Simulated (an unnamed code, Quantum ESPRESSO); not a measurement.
The system is ZrPbO3, space group Pm-3m.

It takes space group Pm-3m (No. 221, cubic). The conventional cell has a = 4.103 Å, b = 4.103 Å, c = 4.103 Å, α = 90.00°, β = 90.00°, γ = 90.00°. Zr has 6 O at 2.05 Å nearest. Nearest to Pb lie 12 O at 2.90 Å. Nearest to O lie 2 Zr at 2.05 Å. Farther neighbours and most contacts between anions are not listed.

```
Zr Pb O
1.0
     4.10313    0.00000    0.00000
     0.00000    4.10313    0.00000
     0.00000    0.00000    4.10313
Zr Pb O
1 1 3
Direct
  0.00000 0.00000 0.00000
  0.50000 0.50000 0.50000
  0.50000 0.00000 0.00000
  0.00000 0.00000 0.50000
  0.00000 0.50000 0.00000
```

Computed with the unnamed code: DFT LDA, scalar-relativistic, plane waves, PAW. Run with cutoff 420 eV, 6×6×6 k-mesh, fixed occupations.

Q: Give the Born charge (rows field, columns displacement) at this level of theory.

Neutrality makes the Born charges add up to zero. The most electronegative element, O, alone carries negative charge. Symmetry leaves 3 kinds of site among the 5 atoms, and equivalent atoms share their principal values. Mean Born charge (rows field, columns displacement): Zr1 5.91, Pb2 3.93, O3 -3.28 e.

Born charge (rows field, columns displacement) (e), principal values of the symmetric part by kind of site:

```tsv
atom	atoms with these values	low	middle	high	mean
Zr1	1	5.91	5.91	5.91	5.91
Pb2	1	3.93	3.93	3.93	3.93
O3	3	-4.86	-2.49	-2.49	-3.28
```

In full for Pb2:

```
3.93 0.00 0.00
0.00 3.93 0.00
0.00 0.00 3.93
```

The run (unnamed code, DFPT phonons, LDA, ZrPbO3, 5 atoms, k-mesh 6×6×6, cutoff 420 eV) took 29 s on 4 threads of Arm Neoverse V2, shared host.

[Host names and launcher messages were left out of these logs when they were recorded.]

[Logs are printed without paths, hosts, clocks, repeated set-up lines and the standing remarks that a program may print on its own settings, such as how far it seeks lower states.]

[Hosts, paths, dates, database ids (printed as entryN), source tags and the programs' standing remarks are cut or masked in the printed files.]

[This study's Quantum ESPRESSO runs used version 7.5.]
